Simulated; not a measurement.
# N_i (6-fold void) (+1) in a 72-atom cell of GaN (P6_3mc)

One charge state (+1) of a self-interstitial in GaN (P6_3mc), run in a cell of 72 host atoms with 1 N put in.

Main program and level: unnamed code; plane-wave PAW DFT, r2SCAN and PBEsol; relaxation and single points of a defect supercell at fixed charge in a uniform background.

Most raw output is cut from this account.

## (1) Starting point

The cell holds 73 atoms: 36 Ga and 37 N. Its edges and angles: a = 9.550 Å, b = 9.550 Å, c = 10.368 Å, α = 90.0°, β = 90.0°, γ = 120.0°. It derives from GaN (space group P6_3mc). Nearest the centre at fractional (0.721, 0.776, 0.344): N73 at 0.00 Å, Ga65 at 1.87 Å, N67 at 1.87 Å, Ga41 at 1.87 Å, N43 at 1.87 Å, N68 at 1.87 Å, Ga66 at 1.87 Å, N35 at 2.91 Å. The cell carries charge +1.

Structure file:

The host's dielectric constants go in as inputs: (5.83, 5.83, 6.02) for the electrons alone, (10.10, 10.10, 11.19) with the ions, computed on the host (DFPT, PBEsol, on the r2SCAN cell), and a cell off the functional's own equilibrium shifts the ionic part.

The cell's shortest repeat is 9.5 Å.

## (2) Geometry, r2SCAN

Random displacements of about 0.05 Å break the site symmetry at the start, so that the relaxation can reach a distorted minimum if there is one. Forces are taken at one point at (¼, ¼, ¼). The cell holds 1 electron fewer than the neutral one, with a uniform background that keeps it neutral on the whole.

qp1.relax/input.yaml

```yaml
crystal:
  lattice:
    - [3.18327254, 0.0, 0.0]
    - [-1.59163627, 2.75679489, 0.0]
    - [0.0, 0.0, 5.18383161]
  atoms:
    - { symbol: Ga, position: [0.66666667, 0.33333333, 0.49910624] }
    - { symbol: Ga, position: [0.33333333, 0.66666667, 0.99910624] }
    - { symbol: "N", position: [0.66666667, 0.33333333, 0.87589376] }
    - { symbol: "N", position: [0.33333333, 0.66666667, 0.37589376] }
  supercell: [3, 3, 2]
  defects:
    - { interstitial: { symbol: "N", position: [0.72109, 0.775513, 0.34375] } }
total_charge: 1
basis:
  ecutwfc: 500
  xc_grid: 2
hamiltonian:
  xc: r2scan
  pseudopotentials: { kind: paw, paw: { folder: soft_1 } }
kpoints:
  mp_grid: { grid: [1, 1, 1], shift: [0.25, 0.25, 0.25] }
scf:
  occupations: { method: fixed }
  max_iter: 60
output:
  forces: true
  charged_corrections: { epsilon: [5.83, 5.83, 6.02], static_epsilon: [10.1, 10.1, 11.19] }
relax:
  f_tol: 0.02
  max_steps: 80
  random_displacement: { amplitude: 0.05, seed: 4265 }
checkpoint:
  write: "../qp1.relax.run"
  compress: false
  write_wavefunctions: true
  write_every: 100000
```

The run is started by

```sh
> dft run input.yaml --threads 6 --pin off --max-ram 37683MiB --backend cuda --events-out ev --progress --plain --runs-dir out
```

Run time: 32 s. Hardware: 1 × NVIDIA H100 80GB HBM3 with 6 threads of AMD EPYC 7R13 (Zen 3), shared host; peak memory 1.8 GiB; 50 s of CPU time.

The steps of the relaxation:

```csv
step,energy less that of the first step (eV),largest force component (eV/Å)
1,0.0000,4.4725
2,-2.4158,2.2354
3,-3.4364,0.6044
4,-3.6860,1.1982
5,-4.0140,1.2696
6,-4.2687,2.3346
7,-5.0067,1.6262
8,-5.4308,2.0089
9,-5.7405,0.3364
10,-5.5765,2.0038
11,-5.8561,0.4226
12,-5.9153,0.9699
13,-5.9748,0.7529
14,-6.0488,0.8742
15,-6.0333,0.6124
16,-6.0716,0.2485
17,-6.0958,0.1046
18,-6.0990,0.0548
19,-6.1000,0.0165
20,-6.1000,0.0165
```

Relaxation steps 10, 15 were tried and not accepted.

The atoms that moved most (Å, from the sites as typed, ahead of the random displacement, the mean shift of all atoms taken out):

```csv
atom,dx,dy,dz,length
N73,0.017,0.408,-1.234,1.300
N68,0.090,0.490,-0.361,0.615
Ga65,0.204,-0.247,0.087,0.332
Ga70,0.103,0.077,-0.304,0.330
Ga41,-0.189,-0.130,0.230,0.325
Ga49,-0.076,0.254,0.049,0.270
N43,-0.072,-0.048,0.163,0.185
N60,0.024,-0.133,-0.006,0.135
```

The largest force component ends at 0.0165 eV/Å, within the tolerance of 0.02 eV/Å. The energy fell by 6.10 eV, counted from the randomly displaced start.

Neighbours of N73 at the end:

```csv
atom,distance (Å)
N68,1.263
Ga65,1.920
Ga41,1.933
Ga49,2.642
Ga70,2.709
N36,2.786
N67,2.789
N60,2.877
Ga66,2.886
```

Among the atoms that came to bonding distance: N68–N73 1.26 Å (from 1.87).

## (3) Levels and charges at this geometry

The relaxed structure is kept and the sampling changed to a 2×2×2 shifted mesh. This run also reports how far each state near the gap is spread.

The sampling is now a 2×2×2 shifted mesh.

qp1.point/input.yaml

```yaml
crystal:
  checkpoint: "../qp1.relax.run"
  host: checkpoint
total_charge: 1
basis:
  ecutwfc: 500
  xc_grid: 2
hamiltonian:
  xc: r2scan
  pseudopotentials: { kind: paw, paw: { folder: soft_1 } }
kpoints:
  mp_grid: { grid: [2, 2, 2], shift: [0.5, 0.5, 0.5] }
scf:
  occupations: { method: fermi_dirac, width: 0.01 }
  max_iter: 60
output:
  forces: true
  eigenvalues: true
  charged_corrections:
    epsilon: [5.83, 5.83, 6.02]
    static_epsilon: [10.1, 10.1, 11.19]
    defect_position: [0.72109, 0.775513, 0.34375]
  eigenstates: { localisation: true }
  populations: true
  band_densities: [{ bands: [v1, v1] }, { bands: [c1, c1] }]
  write_density: true
  write_potential: true
  volumetric_format: npy
checkpoint:
  read: "../qp1.relax.run"
  write: "../qp1.point.run"
  compress: false
  write_wavefunctions: false
  write_every: 100000
```

Wall time 11 s (1 × NVIDIA H100 80GB HBM3 with 6 threads); peak memory 2.3 GiB.

Under r2SCAN at a 2×2×2 shifted mesh the largest force component on this structure is 0.21 eV/Å, so it isn't at rest in these settings.

States next to the filling edge at the first k-point, on the run's own zero (eigenstates.tsv). The participation number counts the atoms that a state is spread over, of 73; bands count from 0.

```csv
spin,band,energy (eV),occupation,participation,largest share on,share
both,320,8.918,2.00,41.1,N48,0.05
both,321,8.968,2.00,43.9,N64,0.05
both,322,8.997,2.00,40.5,N23,0.04
both,323,9.205,2.00,44.6,N15,0.04
both,324,9.248,2.00,43.3,N16,0.04
both,325,10.439,1.99,4.6,N68,0.34
both,326,10.799,0.00,4.3,N73,0.33
both,327,13.421,0.00,68.2,N12,0.02
both,328,14.145,0.00,51.8,Ga41,0.05
both,329,14.197,0.00,58.2,Ga65,0.04
both,330,14.362,0.00,60.4,Ga49,0.04
```

Under r2SCAN at the first k-point of a 2×2×2 shifted mesh, the highest filled state is spread over 5 of 73 atoms, and the lowest empty one, 0.36 eV above it, is spread over 4 of 73 atoms.

Valence electrons by atom (Löwdin), nearest atoms first, with the excess over far atoms of the same element, which can also hold differences between inequivalent host sites (the log counts sites from 0):

```csv
atom,distance from the centre (Å),electrons,excess
N73,1.30,5.258,-0.555
Ga66,1.85,12.133,-0.003
N67,1.89,5.795,-0.018
Ga41,1.94,12.134,-0.002
Ga65,2.01,12.129,-0.007
N43,2.02,5.823,0.010
N68,2.44,5.280,-0.533
N36,2.90,5.793,-0.020
```

Smooth density of the highest filled band in the ac plane at fractional y = 0.776, through the centre, with atoms of Ga and N within 0.45 Å of it.

Ten steps, logarithmic in the rise over the least value, from '0' (0.00 Å⁻³) to '9' (0.52 Å⁻³), each cell a mean:
```
000000000000000000000024410
000000000000000000000023320
000000000000000000000000221
000000000000000000000000111
000000000000000000000000000
000000000000000000000000000
000000000000000000000000000
000000000000000000000000000
000000000000000000000000000
000000000000000000000000000
000000000000122100000000000
000000000001234200000000000
000000000001245431000001100
000000000000014652000000100
000000000000013430000000000
000000000000001112221000000
000000000000013234541121100
000000000000023245655653320
000000000000002234489864210
000000000000001110389753200
000000000000000000245431000
000000000000000000011100000
000000000000000000000000000
000000000000000000000002210
```
Columns run along a (9.5 Å), rows up along c (10.4 Å). Atoms in or near the plane, at fractional coordinates: Ga at (0.22, 0.25), N at (0.22, 0.44), Ga at (0.22, 0.75), N at (0.22, 0.94), Ga at (0.53, 0.27), N at (0.54, 0.45), Ga at (0.55, 0.75), N at (0.56, 0.94), Ga at (0.89, 0.26), N at (0.89, 0.44), Ga at (0.89, 0.75), N at (0.89, 0.93), N at (0.75, 0.22).

Smooth density of the lowest empty band in the ac plane at fractional y = 0.776, through the centre, with atoms of Ga and N within 0.45 Å of it.

Ten steps, logarithmic in the rise over the least value, from '0' (0.00 Å⁻³) to '9' (0.48 Å⁻³), each cell a mean:
```
000000000000001441000000000
000000000000012221000000000
000000000000012100000000000
000000000000011000000000000
000000000000000000000000000
000000000000000000000000000
000000000000000000000000000
000000000000000000000000000
000000000000000000000000000
000000000000000000000000000
100000000000000000000001121
100000000000000000000001332
100000000000000000000022542
000000000000000000000147620
000000000000000000000035530
000000000000000000023211110
000000000000022111035542110
000000000000013235546653220
000000000000001257996332210
000000000000001246997300100
000000000000000124564200000
000000000000000001111000000
000000000000000000000000000
000000000000001210000000000
```
Columns run along a (9.5 Å), rows up along c (10.4 Å). Atoms in or near the plane, at fractional coordinates: Ga at (0.22, 0.25), N at (0.22, 0.44), Ga at (0.22, 0.75), N at (0.22, 0.94), Ga at (0.53, 0.27), N at (0.54, 0.45), Ga at (0.55, 0.75), N at (0.56, 0.94), Ga at (0.89, 0.26), N at (0.89, 0.44), Ga at (0.89, 0.75), N at (0.89, 0.93), N at (0.75, 0.22).

Electrostatic potential energy in the ac plane at fractional y = 0.776, through the centre, with atoms of Ga and N within 0.45 Å of it. With pseudopotentials it is smooth inside the atoms' cores, unlike the true potential.

Ten even steps from '_' (-31 eV) to '@' (41 eV), each cell a mean:
```
++====++==____..++++====++==..__..==++====++==..__::++
++++++++--____..==++++++++--______==++++++++--______==
********++--::==++********++--::--++++++++++++::..--++
******++++======++++****++++====++++++++++++++====++++
++**++++==####++==++**++++==**##++==++++++++==****++==
++++++==**@@@@%%==++++++==**@@@@%%==++++++==++@@@@%%==
++++++++++%%@@##==++++++==++%%@@##==++++++==++@@@@##==
++++++++========++++++++++====++==++++++++++==++++====
********++++++++++********++++++++++********++++++++++
++++++++********++++++++++**********++++++++****++++++
++++++++++******++++==++++++******++++++++++++******++
======++++====++++======++++----==++======++++====++++
++====++--____::++++==++++::____::++======++--____..++
++++++++--____..++++++++++::____::++++++++++--____..++
++++**++++::::==++****++++++----++++**++****++--::==++
++++++++++======++++++++++==++====++******++++======++
++++++++==**##++==++++++==##@@%%++==++++++++==++##**==
==++++==**@@@@%%==++++++==%%@@@@++====::--====##@@@@**
==++++==++%%@@##==++++++==++##**====::__..====++%%##++
++++++++========++++++++++++====++++==----++++========
********++++++++++********++++++++++++++++**++++++++++
++++++++**********++++++++************++**************
++++++++++******++++++++++++********++++++++********++
======++++====++++++====++++++==++++++++++++++++++++++
```
Columns run along a (9.5 Å; values clipped at the 3rd and 97th percentile), rows up along c (10.4 Å). Atoms in or near the plane, at fractional coordinates: Ga at (0.22, 0.25), N at (0.22, 0.44), Ga at (0.22, 0.75), N at (0.22, 0.94), Ga at (0.53, 0.27), N at (0.54, 0.45), Ga at (0.55, 0.75), N at (0.56, 0.94), Ga at (0.89, 0.26), N at (0.89, 0.44), Ga at (0.89, 0.75), N at (0.89, 0.93), N at (0.75, 0.22).

## (4) Levels and charges at this geometry, PBEsol

PBEsol on the same structure is run to see how far the result rests on the functional, though not on the errors that semilocal functionals share. This run also reports how far each state near the gap is spread.

qp1.pbesol/input.yaml

```yaml
crystal:
  checkpoint: "../qp1.relax.run"
  host: checkpoint
total_charge: 1
basis:
  ecutwfc: 420
  xc_grid: 2
hamiltonian:
  xc: pbesol
  pseudopotentials: { kind: paw, paw: { folder: soft_1 }, xc_functional: pbe }
kpoints:
  mp_grid: { grid: [2, 2, 2], shift: [0.5, 0.5, 0.5] }
scf:
  occupations: { method: fermi_dirac, width: 0.01 }
  max_iter: 60
output:
  forces: true
  eigenvalues: true
  charged_corrections:
    epsilon: [5.83, 5.83, 6.02]
    static_epsilon: [10.1, 10.1, 11.19]
    defect_position: [0.72109, 0.775513, 0.34375]
  eigenstates: { localisation: true }
  populations: true
checkpoint:
  write: "../qp1.pbesol.run"
  compress: false
  write_wavefunctions: false
  write_every: 100000
```

Run time: 7.8 s. Hardware: 1 × NVIDIA H100 80GB HBM3 with 6 threads; peak memory 2 GiB; 21 s of CPU time.

Under PBEsol at a 2×2×2 shifted mesh the largest force component on this structure is 0.33 eV/Å, so it isn't at rest in these settings.

## (5) Outcome

```
charge                                                                 : +1
total moment                                                           : none, the run has no spin polarisation
energy over the lowest state of this charge, uncorrected               : 0.82 eV
energy gained in the first finished relaxation of this state as set up : 6.10 eV, from the start as set up
largest displacement from the places given at the start (r2SCAN)       : 1.30 Å
neighbours of N73 (r2SCAN)                                             : N 1.26, Ga 1.92, Ga 1.93, Ga 2.64, Ga 2.71, N 2.79, N 2.79 Å
correction by place-levels, image charge and alignment (r2SCAN)        : 0.31 eV
highest filled state at the first k-point (r2SCAN, 2×2×2 shifted mesh) : spread over 5 of 73 atoms
lowest empty state at the first k-point (r2SCAN, 2×2×2 shifted mesh)   : 0.36 eV above it, spread over 4 of 73 atoms
states at the filling edge (PBEsol, 2×2×2 shifted mesh)                : filled in part
```

**Reading.** At charge +1 the cell relaxes by 6.10 eV from its start (a figure that depends in part on that start) in its first finished relaxation; after the last one (r2SCAN) atoms stand up to 1.30 Å from the places given at the start; at the first k-point (r2SCAN, 2×2×2 shifted mesh) the highest filled state is spread over 5 of 73 atoms and the lowest empty one lies 0.36 eV above it. place-levels (r2SCAN) holds charge +1 at 2 μB (lowest) and 0 μB (0.81 eV over the lowest), and puts (+1/0) at 1.50 eV above the valence top, with a gap of 2.35 eV. Another run of this charge, with another spin or start, lies 0.82 eV lower under r2SCAN at a 2×2×2 shifted mesh, so this is not the ground state. The energy fell by 6.100 eV from the randomly displaced start; against the sites as typed, N73 ends farthest off, by 1.30 Å, once the mean shift is taken out. N73 ends 1.30 Å from where it was put, so the defect's name tells the start alone. Under r2SCAN at a 2×2×2 shifted mesh the largest force component on this structure is 0.21 eV/Å, so it isn't at rest in these settings. Under PBEsol at a 2×2×2 shifted mesh, some levels at the filling edge are filled in part, under a smearing of 0.01 eV. Keep in mind (r2SCAN results): r2SCAN makes the gap too small and tends to spread out bound carriers; force components of up to 0.21 eV/Å remain in a run at the final settings.

[Logs are printed without paths, hosts, clocks, repeated set-up lines and the standing remarks that a program may print on its own settings, such as how far it seeks lower states.]

[Hosts, paths, dates, database ids (printed as entryN), source tags and the programs' standing remarks are cut or masked in the printed files.]

[A defect's name tells the site on which it was built; relaxed atoms can leave that site.]

[For some hosts the program warned that the k-mesh of the response run may be too coarse for force constants and the static dielectric constant; such warnings are not shown here.]
